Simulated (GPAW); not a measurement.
# WS2 (Tungstenite): converging an optical spectrum

Aim: the k-mesh of the sum at mesh points that the static response and the spectrum of WS2 (Tungstenite) need.

Main program and level: GPAW 26.7.0; DFT, PBE, plane-wave PAW (GPAW data sets), scalar-relativistic, RPA, optical limit.

Report form: the programs' logs are mostly left out.

The database entry behind the starting cell differs from later determinations by our own check (an axis about 1.4 % long against later determinations), so it need not match the best structure at ambient conditions.

## (1) The structure

The structure is hexagonal, space group P6_3/mmc (No. 194). Conventional cell: a = 3.180 Å, b = 3.180 Å, c = 12.500 Å, α = 90.00°, β = 90.00°, γ = 120.00°. Nearest to W lie 6 S at 2.41 Å. S has 3 W at 2.41 Å nearest. Farther neighbours and most contacts between anions are not listed.

## (2) Ground state

First the ground state: is it a metal or has it a gap?

Contents of gs.py:

```python
from ase import Atoms
from ase.dft.bandgap import bandgap
from gpaw import GPAW, PW, FermiDirac

atoms = Atoms(['W', 'W', 'S', 'S', 'S', 'S'],
              cell=[[3.179999999980, 0.000000000000, 0.000000000000],
                    [-1.589999999990, 2.753960784017, 0.000000000000],
                    [0.000000000000, 0.000000000000, 12.500000000000]],
              scaled_positions=[[0.666666666667, 0.333333333333, 0.750000000000],
                                [0.333333333333, 0.666666666667, 0.250000000000],
                                [0.666666666667, 0.333333333333, 0.375000000000],
                                [0.333333333333, 0.666666666667, 0.875000000000],
                                [0.666666666667, 0.333333333333, 0.125000000000],
                                [0.333333333333, 0.666666666667, 0.625000000000]],
              pbc=[True, True, True])
atoms.calc = GPAW(mode=PW(550), xc='PBE', kpts={'size': (9, 9, 2), 'gamma': True},
                  occupations=FermiDirac(0.05), maxiter=150, txt='gs.txt')
print('energy (eV)', atoms.get_potential_energy())
print('Fermi level (eV)', atoms.calc.get_fermi_level())
print('valence electrons', atoms.calc.get_number_of_electrons())
print('gap (eV)', bandgap(atoms.calc, output=None)[0])
print('direct gap (eV)', bandgap(atoms.calc, direct=True, output=None)[0])
atoms.calc.write('gs.gpw')
```

Launch:

```sh
$ OMP_NUM_THREADS=1 python gs.py
```

Run time: 48 s. Hardware: 1 thread of Arm Neoverse V2, shared host; peak memory 0.22 GiB.

There is a gap, 1.14 eV on this mesh (points off the mesh can give less), so no carriers' term is needed.

## (3) Bands for the response

At the fixed density, many empty bands are solved on the mesh of the response, since the spectrum sums over them.

Contents of nscf.py:

```python
from ase.dft.bandgap import bandgap
from gpaw import GPAW, FermiDirac

calc = GPAW('gs.gpw').fixed_density(kpts={'size': (12, 12, 3), 'gamma': True}, nbands=90, convergence={'bands': 84},
                                    occupations=FermiDirac(0.001), txt='nscf.txt')
print('gap (eV)', bandgap(calc, output=None)[0])
print('direct gap (eV)', bandgap(calc, direct=True, output=None)[0])
print('top band over the Fermi level (eV)', min(calc.get_eigenvalues(kpt=k)[83] for k in range(len(calc.get_ibz_k_points()))) - calc.get_fermi_level())
calc.write('full.gpw', mode='all')
```

Launch:

```sh
$ OMP_NUM_THREADS=1 python nscf.py
```

It took 7.7 min on 1 thread; peak memory 0.46 GiB.

## (4) Dielectric function, RPA

Local fields let the induced charge screen the field inside the cell, which as a rule lowers ε, most along directions where the density is uneven.

Contents of df.py:

```python
from gpaw.response.df import DielectricFunction

df = DielectricFunction('full.gpw', frequencies={'type': 'nonlinear', 'domega0': 0.03, 'omega2': 8},
                        ecut=70,
                        eta=0.12,
                        nbands=84,
                        txt='df.txt')
for direction in ['x', 'z']:
    df.get_dielectric_function(xc='RPA', direction=direction, filename=f'df_{direction}.csv')
```

Launch:

```sh
$ OMP_NUM_THREADS=1 python df.py
```

Wall time 76 s (1 thread); peak memory 0.83 GiB.

Values under the direct gap are tails of Lorentzian lines. Im ε against photon energy; read off at these points:

```
photon energy (eV)  E ∥ x   E ∥ z
              0.00      0       0
              0.50  0.113  0.0179
              1.00  0.290  0.0412
              1.50  0.926  0.0815
              2.00   2.72   0.193
              2.50   11.4    1.23
              3.00   15.4    2.98
              3.34   16.5    2.94
              3.50   16.1    2.56
              4.00   12.5    2.27
              4.50   12.1    2.11
              4.65   13.3    1.85
              5.00   11.5    2.03
              5.50   7.96    1.96
              6.00   8.81    2.14
              6.50   7.43    2.33
              7.00   6.28    2.46
              7.50   5.81    2.91
              8.00   3.95    3.19
              8.50   4.04    3.54
              9.00   3.41    4.56
              9.50   3.91    5.15
             10.00   3.41    6.22
             10.50   3.10    5.18
             11.00   3.41    5.78
             11.50   3.19    7.79
             12.00   2.87    6.41
             12.50   2.33    4.06
             13.00   2.17    2.92
             13.50   2.09    2.27
```

## (5) K-mesh of the sum at mesh points

A plain sum over mesh points converges slowly, because sharp features of the joint density of states are sampled at few places.

Edit df.py of step 4 so:

```diff
@@ -7,3 +7,3 @@
                         txt='df.txt')
-for direction in ['x', 'z']:
+for direction in ['x']:
     df.get_dielectric_function(xc='RPA', direction=direction, filename=f'df_{direction}.csv')
```

Each run of this series follows a band step on its own mesh, and only the first axis is run.

```
k-mesh of the sum at mesh points  electronic dielectric constant ε∞ along x  against the last (%)  curve against the last (%)     time  memory (GiB)
                           6×6×1                                         13                 +6.18                        21.5     80 s          0.81
                           6×6×2                                      12.95                 +5.77                        20.4  2.4 min          0.82
                           9×9×2                                      12.37                 +1.09                        10.8  4.3 min          0.82
                         12×12×3                                      12.26                 +0.17                         6.3  8.9 min          0.83
                         15×15×3                                      12.24                 +0.00                         0.0   13 min          0.84
```

The curve's departure is the area between Im ε of a run and of the last, over the area under the last, as far as both reach. Times are for 1 thread of Arm Neoverse V2, shared host, the bands' step included.

The Im ε has structure finer than the step of the table below, so its rows give means over 0.5 eV, whole bins alone (the curve runs from 0 to 14.0 eV). Peaks (eV: height): 6×6×1 1.88: 10.6, 2.86: 13.4, 3.89: 20.3, 5.97: 12.0; 9×9×2 1.84: 5.84, 2.78: 18.2, 3.34: 17.7, 4.79: 13.7, 9.82: 4.83; 15×15×3 3.51: 16.3.

The runs together. Im ε against photon energy; means over each step:

```
photon energy (eV)  6×6×1  9×9×2  15×15×3
               0.5  0.164  0.124    0.113
               1.0  0.496  0.339    0.292
               1.5   3.45   1.71     1.03
               2.0   7.29   3.89     3.94
               2.5   7.76   8.59     9.13
               3.0   11.8   15.3     14.9
               3.5   13.9   15.1     15.7
               4.0   17.2   14.0     12.9
               4.5   11.5   11.3     12.4
               5.0   9.82   11.4     11.0
               5.5   7.64   9.26     9.04
               6.0   10.7   8.20     8.21
               6.5   9.03   6.88     7.40
               7.0   5.31   7.07     6.52
               7.5   3.88   5.12     5.32
               8.0   4.49   4.26     4.21
               8.5   4.24   3.93     4.01
               9.0   4.11   3.72     3.73
               9.5   4.02   3.51     3.70
              10.0   2.88   4.09     3.63
              10.5   3.17   2.80     3.05
              11.0   3.80   3.43     3.36
              11.5   3.17   3.42     3.55
              12.0   2.40   2.62     2.65
              12.5   2.48   2.65     2.37
              13.0   2.29   2.18     2.30
              13.5   2.32   1.91     1.89
```

From 12×12×3 on, the result stays within 1 % of the last run, at 70 % of its time. The curve still moves by 6 % between the last two runs.

## (6) Results

```json
{"k-mesh of the sum at mesh points": "12×12×3 (12.26, 8.9 min)"}
```

**Reading.** Settings that hold the static response within 1 %: k-mesh of the sum at mesh points: 12×12×3. The cheapest run is off by 6.2 %. The other settings weren't varied here. Convergence concerns the numerics only. Excitons and phonon-assisted transitions are missing; PBE gaps are as a rule too small, which pulls the onset down and ε∞ up. Spin-orbit coupling is left out although heavy atoms are present. The sum runs over mesh points, so small or evenly spaced maxima can still be ripples of the mesh. In this version of GPAW the matrix elements of the optical limit are incomplete, which can lower ε − 1 by up to a tenth where first-row anions or d states rule, and shift it by more in d metals.

[Machine, clock and banner lines and Python warnings are left out of the logs.]

[Logs are printed without paths, hosts, clocks, repeated set-up lines and the standing remarks that a program may print on its own settings, such as how far it seeks lower states.]

[Hosts, paths, dates, database ids (printed as entryN), source tags and the programs' standing remarks are cut or masked in the printed files.]
